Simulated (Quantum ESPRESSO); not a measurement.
# Band extrema and thermoelectric coefficients of BaO2, part 4 of 7

Wanted: the gap, valleys, effective masses and constant-relaxation-time transport of BaO2.

Quantum ESPRESSO 7.5; DFT LDA, scalar-relativistic, plane waves, GBRV ultrasoft pseudopotentials.

So far, gap on the ground-state mesh (eV): step 2 (a first look on a coarse mesh) 2.28; step 3 (relaxing the structure) 1.66. The relaxed cell has a, b, c = 3.909, 6.816, 3.460 Å (conventional setting).

### Step 5. Band mesh and path

A mesh of 12×12×12 points at fixed density shows where the extrema lie and feeds the interpolation.

File nscf.in:

```
 &control
  verbosity = 'high'
    calculation='nscf',
    prefix='x',
    outdir='./tmp',
    pseudo_dir='./pseudo',
 /
 &system
  nbnd = 20
    ibrav=0,
    nat=3,
    ntyp=2,
    ecutwfc=45.0,
    ecutrho=270.0,
    occupations='fixed',
 /
 &electrons
  diago_full_acc = .true.
  diago_thr_init = 1.0d-9
    conv_thr=1.0d-12,
    mixing_beta=0.7,
    electron_maxstep=100,
 /
ATOMIC_SPECIES
 Ba    137.3270  Ba.upf
 O      15.9990  O.upf
CELL_PARAMETERS angstrom
     1.954274262   -3.408227219    0.000000000
     1.954274262    3.408227219    0.000000000
     0.000000000    0.000000000    3.460118279
ATOMIC_POSITIONS crystal
 Ba     0.000000000   0.000000000   0.000000000
 O      0.391342786   0.608657214   0.500000000
 O      0.608657214   0.391342786   0.500000000
K_POINTS automatic
 12 12 12 0 0 0
```

Command:

```console
$ OMP_NUM_THREADS=1 mpirun -n 4 pw.x -nk 4 -in nscf.in > nscf.out
```

The program printed:

```text
[banner, memory and clock lines left out]
Program PWSCF v.7.5

     Atomic positions and unit cell read from directory:
     ./tmp/x.save/

     Message from routine setup:
     using ibrav=0 with symmetry is DISCOURAGED, use correct ibrav instead

     G-vector sticks info

     bravais-lattice index     =            0
     lattice parameter (alat)  =       7.4243  a.u.
     unit-cell volume          =     311.0510 (a.u.)^3
     number of atoms/cell      =            3
     number of atomic types    =            2
     number of electrons       =        22.00
     number of Kohn-Sham states=           20
     kinetic-energy cutoff     =      45.0000  Ry
     charge density cutoff     =     270.0000  Ry
     Exchange-correlation= SLA  PZ   NOGX NOGC
                           (   1   1   0   0   0   0   0)

     celldm(1)=   7.424291  celldm(2)=   0.000000  celldm(3)=   0.000000
     celldm(4)=   0.000000  celldm(5)=   0.000000  celldm(6)=   0.000000

     crystal axes: (cart. coord. in units of alat)
               a(1) = (   0.497427  -0.867506   0.000000 )
               a(2) = (   0.497427   0.867506   0.000000 )
               a(3) = (   0.000000   0.000000   0.880714 )

     reciprocal axes: (cart. coord. in units 2 pi/alat)
               b(1) = (  1.005173 -0.576365  0.000000 )
               b(2) = (  1.005173  0.576365 -0.000000 )
               b(3) = ( -0.000000  0.000000  1.135443 )

     PseudoPot. # 1 for Ba read from file:
     ./pseudo/Ba.upf
     Pseudo is Ultrasoft + core correction, Zval = 10.0
     Using radial grid of  907 points,  7 beta functions with:
                l(1) =   0
                l(2) =   0
                l(3) =   1
                l(4) =   1
                l(5) =   2
                l(6) =   2
                l(7) =   3
     Q(r) pseudized with  6 coefficients,  rinner =    1.700   1.700   1.700
                                                       1.700   1.700   1.700
                                                       1.700

     PseudoPot. # 2 for O  read from file:
     ./pseudo/O.upf
     Pseudo is Ultrasoft + core correction, Zval =  6.0
     Using radial grid of  737 points,  5 beta functions with:
                l(1) =   0
                l(2) =   0
                l(3) =   1
                l(4) =   1
                l(5) =   2
     Q(r) pseudized with  8 coefficients,  rinner =    0.900   0.900   0.900
                                                       0.900   0.900

     atomic species   valence    mass     pseudopotential
     Ba               10.00   137.32700     Ba( 1.00)
     O                 6.00    15.99900     O ( 1.00)

      8 Sym. Ops., with inversion, found

   Cartesian axes

     site n.     atom                  positions (alat units)
         1        Ba     tau(   1) = (   0.0000000   0.0000000   0.0000000  )
         2        O      tau(   2) = (   0.4974270   0.1885215   0.4403569  )
         3        O      tau(   3) = (   0.4974270  -0.1885215   0.4403569  )

   Crystallographic axes

     site n.     atom                  positions (cryst. coord.)
         1        Ba     tau(   1) = (  0.0000000  0.0000000  0.0000000  )
         2        O      tau(   2) = (  0.3913428  0.6086572  0.5000000  )
         3        O      tau(   3) = (  0.6086572  0.3913428  0.5000000  )

     number of k points=   301
                       cart. coord. in units 2pi/alat
        k(    1) = (   0.0000000   0.0000000   0.0000000), wk =   0.0011574
        k(    2) = (   0.0000000   0.0000000   0.0946202), wk =   0.0023148
        k(    3) = (   0.0000000   0.0000000   0.1892404), wk =   0.0023148
        k(    4) = (   0.0000000   0.0000000   0.2838607), wk =   0.0023148
        k(    5) = (   0.0000000   0.0000000   0.3784809), wk =   0.0023148
        k(    6) = (   0.0000000   0.0000000   0.4731011), wk =   0.0023148
        [...]

                       cryst. coord.
        k(    1) = (   0.0000000   0.0000000   0.0000000), wk =   0.0011574
        k(    2) = (   0.0000000   0.0000000   0.0833333), wk =   0.0023148
        k(    3) = (   0.0000000   0.0000000   0.1666667), wk =   0.0023148
        k(    4) = (   0.0000000   0.0000000   0.2500000), wk =   0.0023148
        k(    5) = (   0.0000000   0.0000000   0.3333333), wk =   0.0023148
        k(    6) = (   0.0000000   0.0000000   0.4166667), wk =   0.0023148
        [...]

     Dense  grid:    23345 G-vectors     FFT dimensions: (  40,  40,  36)

     Smooth grid:    12655 G-vectors     FFT dimensions: (  32,  32,  27)

     Dynamical RAM for                 wfc:       0.48 MB

     Dynamical RAM for     wfc (w. buffer):       0.48 MB

     Dynamical RAM for           str. fact:       0.71 MB

     Dynamical RAM for           local pot:       0.00 MB

     Dynamical RAM for          nlocal pot:       1.23 MB

     Dynamical RAM for                qrad:       4.93 MB

     Dynamical RAM for          rho,v,vnew:       2.39 MB

     Dynamical RAM for           G-vectors:       1.43 MB

     Dynamical RAM for          h,s,v(r/c):       0.07 MB

     Dynamical RAM for          <psi|beta>:       0.02 MB

     Dynamical RAM for                 psi:       0.97 MB

     Dynamical RAM for                hpsi:       0.97 MB

     Dynamical RAM for                spsi:       0.97 MB

     Dynamical RAM for      wfcinit/wfcrot:       0.98 MB

     Dynamical RAM for           addusdens:      31.79 MB

     Check: negative core charge=   -0.000002

     The potential is recalculated from file :
     ./tmp/x.save/charge-density

     negative rho (up, down):  8.786E-02 0.000E+00
     Starting wfcs are   21 randomized atomic wfcs

     Band Structure Calculation
     Davidson diagonalization with overlap

     Computing kpt #:     1  of    76 on this pool

     Computing kpt #:     2  of    76 on this pool

     Computing kpt #:     3  of    76 on this pool

     Computing kpt #:     4  of    76 on this pool

     Computing kpt #:     5  of    76 on this pool

     Computing kpt #:     6  of    76 on this pool

     Computing kpt #:     7  of    76 on this pool

     Computing kpt #:     8  of    76 on this pool

     Computing kpt #:     9  of    76 on this pool

     Computing kpt #:    10  of    76 on this pool

     Computing kpt #:    11  of    76 on this pool

     Computing kpt #:    12  of    76 on this pool

     Computing kpt #:    13  of    76 on this pool

     Computing kpt #:    14  of    76 on this pool

     Computing kpt #:    15  of    76 on this pool

     Computing kpt #:    16  of    76 on this pool

[...]
Computing kpt #:    69  of    76 on this pool

     Computing kpt #:    70  of    76 on this pool

     Computing kpt #:    71  of    76 on this pool

     Computing kpt #:    72  of    76 on this pool

     Computing kpt #:    73  of    76 on this pool

     Computing kpt #:    74  of    76 on this pool

     Computing kpt #:    75  of    76 on this pool

     Computing kpt #:    76  of    76 on this pool

     ethr =  1.00E-09,  avg # of iterations = 42.9

     End of band structure calculation

          k = 0.0000 0.0000 0.0000 (  1583 PWs)   bands (ev):

   -16.9615 -11.0980  -4.2642  -1.7710  -1.3411  -1.2826   3.0427   6.0030
     6.5068   7.7403   9.5166  11.3466  14.3918  14.5263  15.7522  16.2290
    17.9174  18.0050  18.7079  18.7337

          k = 0.0000 0.0000 0.0946 (  1582 PWs)   bands (ev):

   -16.9354 -11.1298  -4.2538  -1.7352  -1.4159  -1.2747   3.0646   5.8656
     6.3898   7.7713   9.4654  11.5841  14.3139  14.5481  15.9644  16.1024
    18.0174  18.0705  18.1488  18.9330

          k = 0.0000 0.0000 0.1892 (  1588 PWs)   bands (ev):

   -16.8621 -11.2198  -4.2251  -1.6337  -1.6058  -1.2531   3.1250   5.5120
     6.0753   7.8583   9.3314  12.2131  14.0832  14.5659  15.7774  16.6258
    17.6304  18.2516  18.2786  18.9042

          k = 0.0000 0.0000 0.2839 (  1580 PWs)   bands (ev):

   -16.7572 -11.3503  -4.1853  -1.8350  -1.4858  -1.2236   3.2114   5.0667
     5.6541   7.9839   9.1609  12.9453  13.7371  14.7060  15.3661  17.2606
    17.6081  18.4866  18.6101  18.8716

     [... levels at further points cut ...]
          k =-1.0052 0.0000-0.5677 (  1588 PWs)   bands (ev):

   -16.3920 -11.3528  -5.0836  -2.3377  -2.2704  -1.3935   4.0344   4.3850
     4.8968   8.8800   9.6911  12.1590  16.1136  16.2162  18.3734  18.4883
    18.5875  18.6059  19.2201  19.2495

     highest occupied, lowest unoccupied level (ev):     9.6911   11.3466

     XML data file, pseudopotentials, collected wavefunctions
```

Elapsed: 19 s, on 4 MPI ranks of Arm Neoverse V2, shared host; peak memory 0.09 GiB; 77 s of CPU time.

Numbers from this step:

| Item | Value |
| --- | --- |
| gap on the band mesh | 1.656 eV |

[end of part 4 of 7]

[Launcher and loader lines and one remark on files are left out of these logs.]

[Logs are printed without paths, hosts, clocks, repeated set-up lines and the standing remarks that a program may print on its own settings, such as how far it seeks lower states.]

[Hosts, paths, dates, database ids (printed as entryN), source tags and the programs' standing remarks are cut or masked in the printed files.]
